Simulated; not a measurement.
**SrFe2As2: which magnetic order is lowest**

Aim: find out whether SrFe2As2 carries moments, and which collinear order costs least.

Main program and level: unnamed code; PBEsol; plane-wave spin-polarised DFT, collinear, default PAW files, self-consistent single point.

The experiments to compare with:

For SrFe2As2, orthorhombic (low temperature) (single crystal from earlier study), “Magnetic and lattice coupling in single-crystal SrFe2As2: A neutron scattering study” (2010, arxiv:1003.1571) quotes earlier work: moment (ordered AFM moment per Fe from neutron diffraction) 0.94 μB [literature value from another crystal with transition at 220 K; measurement temperature …].

Most raw output is cut from this account.

## Step 1: The structure

It takes space group Fmmm (No. 69, orthorhombic). The conventional cell has a = 5.518 Å, b = 5.578 Å, c = 12.296 Å, α = 90.00°, β = 90.00°, γ = 90.00°. Nearest to Sr lie 8 As at 3.24 to 3.27 Å. Nearest to Fe lie 4 As at 2.39 Å. As has 4 Fe at 2.39 Å and 4 Sr at 3.24 to 3.27 Å nearest. Farther neighbours are not listed.

## Step 2: Start 1: ferro ++

The density is converged from the given moments; the state reached depends on that start.

All moments start parallel, the simplest order.

Input file input.yaml:

```yaml
crystal:
  lattice:
    - [0.0, 2.78915, 6.14825]
    - [2.75875, 0.0, 6.14825]
    - [2.75875, 2.78915, 0.0]
  atoms:
    - { symbol: Sr, position: [0.0, 0.0, 0.0] }
    - { symbol: Fe, position: [0.75, 0.75, 0.75], spin: 2.8 }
    - { symbol: Fe, position: [0.25, 0.25, 0.25], spin: 2.8 }
    - { symbol: As, position: [0.3612, 0.3612, 0.6388] }
    - { symbol: As, position: [0.6388, 0.6388, 0.3612] }
magnetization:
  spin_polarized: true
kpoints:
  mp_grid: { grid: [10, 10, 10] }
hamiltonian:
  xc: pbesol
scf:
  occupations: { method: fermi_dirac, width: 0.1 }
  lower_state_search: "off"
checkpoint:
  write: ground.run
  compress: false
  write_wavefunctions: false
  write_every: 100000
output:
  write_density: true
  write_potential: true
  elf: true
  volumetric_format: npy
```

Started as:

```sh
$ dft run input.yaml --threads 4 --pin off --max-ram 15360MiB --backend cpu --events-out ev --progress --plain --runs-dir out
```

The job ended after 74 s (4 threads of Arm Neoverse V2, shared host; peak memory 1.2 GiB; 4.8 min of CPU time).

Site moment by atom:

| atom | site moment (μB) |
| --- | --- |
| Sr1 | 0.004 |
| Fe2 | 0.656 |
| Fe3 | 0.656 |
| As4 | -0.032 |
| As5 | -0.032 |

The run ends ferromagnetic, with moments up to 0.656 μB.

Spin density in the ac plane of the conventional cell at fractional y = 0.000, with atoms of Sr and As within 0.2 Å of it.

Ten even steps from '_' (-1.01 × 1e-2 e/Å³) to '@' (0.48 × 1e-2 e/Å³), each cell a mean:
```
******##****++++++************
++********++========++******++
++++++++==--==##++----++++++++
==++++++--__--@@**..::==++++++
==++****==..________--++**++++
==++****++==--::::==++****++==
..::==++****++====++**++==--..
::__..--++**++==++++**==::__..
@@==..--++++++==++++++==::::##
++==--++****++++++++**++==--==
====++********++**********++==
++++****##**##**##****##****++
++++****##******************++
====++********++++******++====
**==--==++++++++++++++++----**
%%--..--++++++==++++++==....**
____..==****++==++++**++--____
::--++++****++====++****++==::
==++****++==::....--==****++==
==++**++--____::..__::++**++++
==++++++--..==@@##::::==++++++
++++****++--==++==--==++**++++
++********++======++**********
**##**##****++++++****##****##
```
Columns run along a (5.5 Å), rows up along c (12.3 Å), edges of the conventional cell, whose origin can differ from the input's. Atoms in or near the plane, at fractional coordinates: Sr at (0.00, 0.00), Sr at (0.50, 0.50), As at (0.00, 0.36), As at (0.50, 0.86), As at (0.50, 0.14), As at (0.00, 0.64).

Valence density in the ac plane of the conventional cell at fractional y = 0.000, with atoms of Sr and As within 0.2 Å of it. It is the smooth field of the valence electrons, not physical close to the nuclei.

Ten steps, logarithmic in the rise over the least value, from '0' (0 e/Å³) to '9' (25 e/Å³), each cell a mean:
```
543100010000245
321001233110023
000012687410000
000013798521000
000012354211000
000111111111100
211110000001112
752100000001136
973100000001259
752100011000136
211002344210012
000013545420000
100013445420000
321001233200113
862100000000147
973100000001258
532100000001124
111110000011111
000111122111000
000012576311000
000013799520000
100012576310001
432001122100134
453100000000245
```
Columns run along a (5.5 Å), rows up along c (12.3 Å), edges of the conventional cell, whose origin can differ from the input's. Atoms in or near the plane, at fractional coordinates: Sr at (0.00, 0.00), Sr at (0.50, 0.50), As at (0.00, 0.36), As at (0.50, 0.86), As at (0.50, 0.14), As at (0.00, 0.64).

ELF in the ac plane of the conventional cell at fractional y = 0.000, with atoms of Sr and As within 0.2 Å of it. It is the smooth field of the valence electrons, not physical close to the nuclei.

Values, 24 rows by 15 columns, each cell a mean:
```
0.51 0.78 0.73 0.22 0.13 0.34 0.47 0.51 0.49 0.42 0.22 0.12 0.52 0.81 0.62
0.75 0.63 0.31 0.12 0.40 0.66 0.69 0.67 0.68 0.68 0.54 0.21 0.19 0.51 0.71
0.17 0.11 0.10 0.30 0.60 0.65 0.49 0.31 0.38 0.60 0.64 0.44 0.16 0.10 0.15
0.09 0.13 0.22 0.41 0.59 0.60 0.37 0.22 0.26 0.53 0.62 0.51 0.29 0.16 0.10
0.18 0.21 0.27 0.36 0.50 0.57 0.53 0.44 0.49 0.57 0.55 0.42 0.30 0.23 0.19
0.31 0.31 0.32 0.34 0.37 0.42 0.45 0.45 0.45 0.44 0.39 0.35 0.33 0.31 0.31
0.49 0.50 0.47 0.40 0.34 0.29 0.27 0.26 0.26 0.28 0.31 0.37 0.44 0.50 0.50
0.36 0.50 0.59 0.53 0.37 0.26 0.19 0.15 0.17 0.22 0.31 0.46 0.58 0.57 0.41
0.21 0.38 0.61 0.60 0.38 0.18 0.09 0.07 0.08 0.13 0.27 0.53 0.63 0.51 0.23
0.45 0.59 0.67 0.55 0.21 0.11 0.24 0.35 0.31 0.16 0.13 0.40 0.64 0.64 0.50
0.68 0.67 0.58 0.27 0.13 0.50 0.78 0.79 0.79 0.66 0.27 0.16 0.46 0.65 0.68
0.38 0.34 0.23 0.09 0.31 0.79 0.71 0.28 0.49 0.82 0.57 0.10 0.16 0.31 0.37
0.51 0.47 0.33 0.12 0.26 0.74 0.76 0.49 0.65 0.82 0.49 0.10 0.23 0.42 0.50
0.67 0.69 0.65 0.37 0.13 0.34 0.64 0.75 0.71 0.49 0.16 0.22 0.56 0.69 0.68
0.32 0.50 0.65 0.58 0.28 0.10 0.12 0.17 0.14 0.09 0.16 0.47 0.65 0.60 0.37
0.22 0.39 0.60 0.59 0.40 0.22 0.12 0.09 0.10 0.17 0.31 0.52 0.62 0.51 0.25
0.45 0.54 0.57 0.49 0.35 0.26 0.21 0.18 0.19 0.24 0.31 0.43 0.55 0.57 0.48
0.45 0.45 0.41 0.37 0.34 0.32 0.31 0.31 0.31 0.32 0.33 0.36 0.39 0.44 0.45
0.26 0.26 0.29 0.34 0.40 0.48 0.51 0.49 0.50 0.50 0.44 0.37 0.31 0.28 0.26
0.16 0.19 0.26 0.38 0.54 0.60 0.50 0.35 0.41 0.57 0.58 0.45 0.31 0.22 0.17
0.07 0.09 0.18 0.40 0.60 0.61 0.36 0.21 0.24 0.53 0.63 0.51 0.26 0.12 0.07
0.35 0.24 0.12 0.23 0.56 0.67 0.58 0.45 0.51 0.65 0.64 0.37 0.12 0.16 0.31
0.78 0.76 0.48 0.14 0.30 0.59 0.67 0.68 0.68 0.65 0.45 0.14 0.28 0.68 0.80
0.29 0.71 0.78 0.28 0.09 0.24 0.35 0.38 0.37 0.30 0.15 0.12 0.60 0.82 0.47
```
Columns run along a (5.5 Å), rows up along c (12.3 Å), edges of the conventional cell, whose origin can differ from the input's. Atoms in or near the plane, at fractional coordinates: Sr at (0.00, 0.00), Sr at (0.50, 0.50), As at (0.00, 0.36), As at (0.50, 0.86), As at (0.50, 0.14), As at (0.00, 0.64).

## Step 3: Run 2 (antiferro q=(1/2,0,1/2) +−−+)

Wavevectors q are in fractions of the reciprocal vectors of the first cell as typed.

Now an order with opposed moments, at the same cutoff and smearing.

The cell is doubled to 10 atoms to hold this order.

input.yaml, the sections that differ from step 2:

```yaml
crystal:
  lattice:
    - [0.0, 5.5783, 12.2965]
    - [2.75875, 0.0, 6.14825]
    - [2.75875, 5.5783, 6.14825]
  atoms:
    - { symbol: Sr, position: [0.0, 0.0, 0.0] }
    - { symbol: Sr, position: [0.5, 0.0, 0.0] }
    - { symbol: Fe, position: [0.0, 0.75, 0.75], spin: 2.8 }
    - { symbol: Fe, position: [0.5, 0.75, 0.75], spin: -2.8 }
    - { symbol: Fe, position: [0.0, 0.25, 0.25], spin: -2.8 }
    - { symbol: Fe, position: [0.5, 0.25, 0.25], spin: 2.8 }
    - { symbol: As, position: [0.8612, 0.3612, 0.6388] }
    - { symbol: As, position: [0.3612, 0.3612, 0.6388] }
    - { symbol: As, position: [0.1388, 0.6388, 0.3612] }
    - { symbol: As, position: [0.6388, 0.6388, 0.3612] }
kpoints:
  mp_grid: { grid: [5, 10, 10] }
# magnetization, hamiltonian, scf, checkpoint: as in step 2
# output: removed
```

It took 34 s on 4 threads; peak memory 2 GiB; 2.2 min of CPU time.

Site moment by atom:

| atom | site moment (μB) |
| --- | --- |
| Sr1 | 0.00 |
| Sr2 | 0.00 |
| Fe3 | 1.87 |
| Fe4 | -1.87 |
| Fe5 | -1.87 |
| Fe6 | 1.87 |
| As7 | 0.00 |
| As8 | 0.00 |
| As9 | 0.00 |
| As10 | 0.00 |

The run ends antiferromagnetic, with moments up to 1.87 μB, 41.0 meV an atom below the first run in free energy.

## Step 4: Run 3 (antiferro q=(0,0,1/2) +−+−)

A self-consistent run from these starting moments shows which magnetic state they lead to.

The cell is doubled to 10 atoms to hold this order.

This run holds the same structure in another cell (a 13.503 → 6.751 Å, c 8.748 → 7.846 Å, α 39.6 → 73.3°, β 25.4 → 72.9°).

input.yaml, the sections that differ from step 3:

```yaml
crystal:
  lattice:
    - [0.0, 2.78915, 6.14825]
    - [2.75875, 0.0, 6.14825]
    - [5.5175, 5.5783, 0.0]
  atoms:
    - { symbol: Sr, position: [0.0, 0.0, 0.0] }
    - { symbol: Sr, position: [0.0, 0.0, 0.5] }
    - { symbol: Fe, position: [0.75, 0.75, 0.375], spin: 2.8 }
    - { symbol: Fe, position: [0.75, 0.75, 0.875], spin: -2.8 }
    - { symbol: Fe, position: [0.25, 0.25, 0.125], spin: 2.8 }
    - { symbol: Fe, position: [0.25, 0.25, 0.625], spin: -2.8 }
    - { symbol: As, position: [0.3612, 0.3612, 0.3194] }
    - { symbol: As, position: [0.3612, 0.3612, 0.8194] }
    - { symbol: As, position: [0.6388, 0.6388, 0.1806] }
    - { symbol: As, position: [0.6388, 0.6388, 0.6806] }
kpoints:
  mp_grid: { grid: [10, 10, 5] }
# magnetization, hamiltonian, scf, checkpoint: as in step 3
```

The job ended after 95 s (4 threads; peak memory 4.3 GiB).

Site moment by atom:

| atom | site moment (μB) |
| --- | --- |
| Sr1 | 0.00 |
| Sr2 | 0.00 |
| Fe3 | 1.66 |
| Fe4 | -1.66 |
| Fe5 | 1.66 |
| Fe6 | -1.66 |
| As7 | -0.02 |
| As8 | 0.02 |
| As9 | -0.02 |
| As10 | 0.02 |

The run ends antiferromagnetic, with moments up to 1.66 μB, 20.7 meV an atom below the first run in free energy.

## Step 5: Order 4, typed as antiferro +−

input.yaml, the sections that differ from step 4:

```yaml
crystal:
  lattice:
    - [0.0, 2.78915, 6.14825]
    - [2.75875, 0.0, 6.14825]
    - [2.75875, 2.78915, 0.0]
  atoms:
    - { symbol: Sr, position: [0.0, 0.0, 0.0] }
    - { symbol: Fe, position: [0.75, 0.75, 0.75], spin: 2.8 }
    - { symbol: Fe, position: [0.25, 0.25, 0.25], spin: -2.8 }
    - { symbol: As, position: [0.3612, 0.3612, 0.6388] }
    - { symbol: As, position: [0.6388, 0.6388, 0.3612] }
kpoints:
  mp_grid: { grid: [10, 10, 10] }
# magnetization, hamiltonian, scf, checkpoint: as in step 4
```

The job ended after 61 s (4 threads; peak memory 1.2 GiB).

The run ends antiferromagnetic, with moments up to 1.69 μB, 19.6 meV an atom below the first run in free energy.

## Step 6: Order 5, typed as antiferro q=(1/2,1/2,0) +−+−

This order needs a doubled cell of 10 atoms.

input.yaml, the sections that differ from step 5:

```yaml
crystal:
  lattice:
    - [0.0, 5.5783, 12.2965]
    - [2.75875, 2.78915, 12.2965]
    - [2.75875, 2.78915, 0.0]
  atoms:
    - { symbol: Sr, position: [0.0, 0.0, 0.0] }
    - { symbol: Sr, position: [0.5, 0.0, 0.0] }
    - { symbol: Fe, position: [0.0, 0.75, 0.75], spin: 2.8 }
    - { symbol: Fe, position: [0.5, 0.75, 0.75], spin: -2.8 }
    - { symbol: Fe, position: [0.0, 0.25, 0.25], spin: 2.8 }
    - { symbol: Fe, position: [0.5, 0.25, 0.25], spin: -2.8 }
    - { symbol: As, position: [0.0, 0.3612, 0.6388] }
    - { symbol: As, position: [0.5, 0.3612, 0.6388] }
    - { symbol: As, position: [0.0, 0.6388, 0.3612] }
    - { symbol: As, position: [0.5, 0.6388, 0.3612] }
kpoints:
  mp_grid: { grid: [5, 10, 10] }
# magnetization, hamiltonian, scf, checkpoint: as in step 5
```

Wall time 37 s (4 threads); peak memory 2.1 GiB.

The run ends antiferromagnetic, with moments up to 1.63 μB, 14.6 meV an atom below the first run in free energy.

## Step 7: Start 6: antiferro q=(0,1/2,1/2) +−−+

The cell is doubled to 10 atoms to hold this order.

This run holds the same structure in another cell (a 13.503 → 6.751 Å, b 12.907 → 13.478 Å, c 3.923 → 8.719 Å, α 72.3 → 25.5°, β 72.9 → 39.3°, γ 16.9 → 33.8°).

input.yaml, the sections that differ from step 6:

```yaml
crystal:
  lattice:
    - [0.0, 2.78915, 6.14825]
    - [5.5175, 0.0, 12.2965]
    - [5.5175, 2.78915, 6.14825]
  atoms:
    - { symbol: Sr, position: [0.0, 0.0, 0.0] }
    - { symbol: Sr, position: [0.0, 0.5, 0.0] }
    - { symbol: Fe, position: [0.75, 0.0, 0.75], spin: 2.8 }
    - { symbol: Fe, position: [0.75, 0.5, 0.75], spin: -2.8 }
    - { symbol: Fe, position: [0.25, 0.0, 0.25], spin: -2.8 }
    - { symbol: Fe, position: [0.25, 0.5, 0.25], spin: 2.8 }
    - { symbol: As, position: [0.3612, 0.8612, 0.6388] }
    - { symbol: As, position: [0.3612, 0.3612, 0.6388] }
    - { symbol: As, position: [0.6388, 0.1388, 0.3612] }
    - { symbol: As, position: [0.6388, 0.6388, 0.3612] }
kpoints:
  mp_grid: { grid: [10, 5, 10] }
# magnetization, hamiltonian, scf, checkpoint: as in step 6
```

It took 47 s on 4 threads; peak memory 2 GiB; 3.1 min of CPU time.

The run ends antiferromagnetic, with moments up to 1.88 μB, 39.1 meV an atom below the first run in free energy.

## Step 8: Energies of the orders

Lowest of the starts tried; no proof of the ground state. Ranking, by row:

| typed order | final state | order kept | energy over the lowest (meV an atom) | energy (meV a magnetic atom) | largest moment (μB) | net moment (μB a cell) | atoms |
| --- | --- | --- | --- | --- | --- | --- | --- |
| antiferro q=(1/2,0,1/2) +--+ | antiferromagnetic | yes | 0 | 0 | 1.866 | 0 | 10 |
| antiferro q=(0,1/2,1/2) +--+ | antiferromagnetic | yes | 1.973 | 4.932 | 1.882 | 0 | 10 |
| antiferro q=(0,0,1/2) +-+- | antiferromagnetic | yes | 20.31 | 50.78 | 1.662 | 0 | 10 |
| antiferro +- | antiferromagnetic | yes | 21.44 | 53.6 | 1.688 | 0 | 5 |
| antiferro q=(1/2,1/2,0) +-+- | antiferromagnetic | yes | 26.39 | 65.98 | 1.633 | 0 | 10 |
| ferro ++ | ferromagnetic | yes | 41.03 | 102.6 | 0.656 | 1.273 | 5 |

## Step 9: Outcome

| Quantity | Value |
| --- | --- |
| lowest state found | antiferromagnetic (typed antiferro q=(1/2,0,1/2) +−−+) |
| largest site moment in that state | 1.87 μB |
| net moment a cell in that state | 0 μB |
| next state | antiferromagnetic, 4.93 meV a magnetic atom higher |

Of the runs that finished, the antiferromagnetic state from the start «antiferro q=(1/2,0,1/2) +−−+» lies lowest, with moments up to 1.87 μB, 4.9 meV a magnetic atom below the next, another antiferromagnetic state. The moment on Fe2 and its copies runs from 0.66 to 1.88 μB over the orders, so it hangs on the order, and a model of rigid spins is rough.

To bear in mind: Only free energies at a smearing of 0.1 eV are compared; with states at the Fermi level the differences shift at zero width. Only 6 distinct end states were reached, which is no proof of the ground state: further patterns and wavevectors are not in the ranking. Computed site moments are spin alone, inside a sphere; measured ones hold the orbital part as well. The cell is a database entry; whether it is the phase that this substance takes at low temperature was not checked, so the results belong to this structure alone. The program's own search for lower states was off in the run that this rests on.

Comparison with the measured values:

```
        quantity  measured          PBEsol
moment (Fe) (μB)      0.94  1.87 (+98.5 %)
```

Measured values from arxiv:1003.1571 (2010).

Verdict: The moment is off by +98.5 %. No cell relaxation is part of this session.

[Logs and program files are shortened in this print: banners, set-up blocks, solver, clock and traceback lines can be left out without a mark of their own.]

[Logs are printed without paths, hosts, clocks, repeated set-up lines and the standing remarks that a program may print on its own settings, such as how far it seeks lower states.]

[Hosts, paths, dates, database ids (printed as entryN), source tags and the programs' standing remarks are cut or masked in the printed files.]

[Where a cell is said to come from a database of computed structures, the database is the Materials Project.]
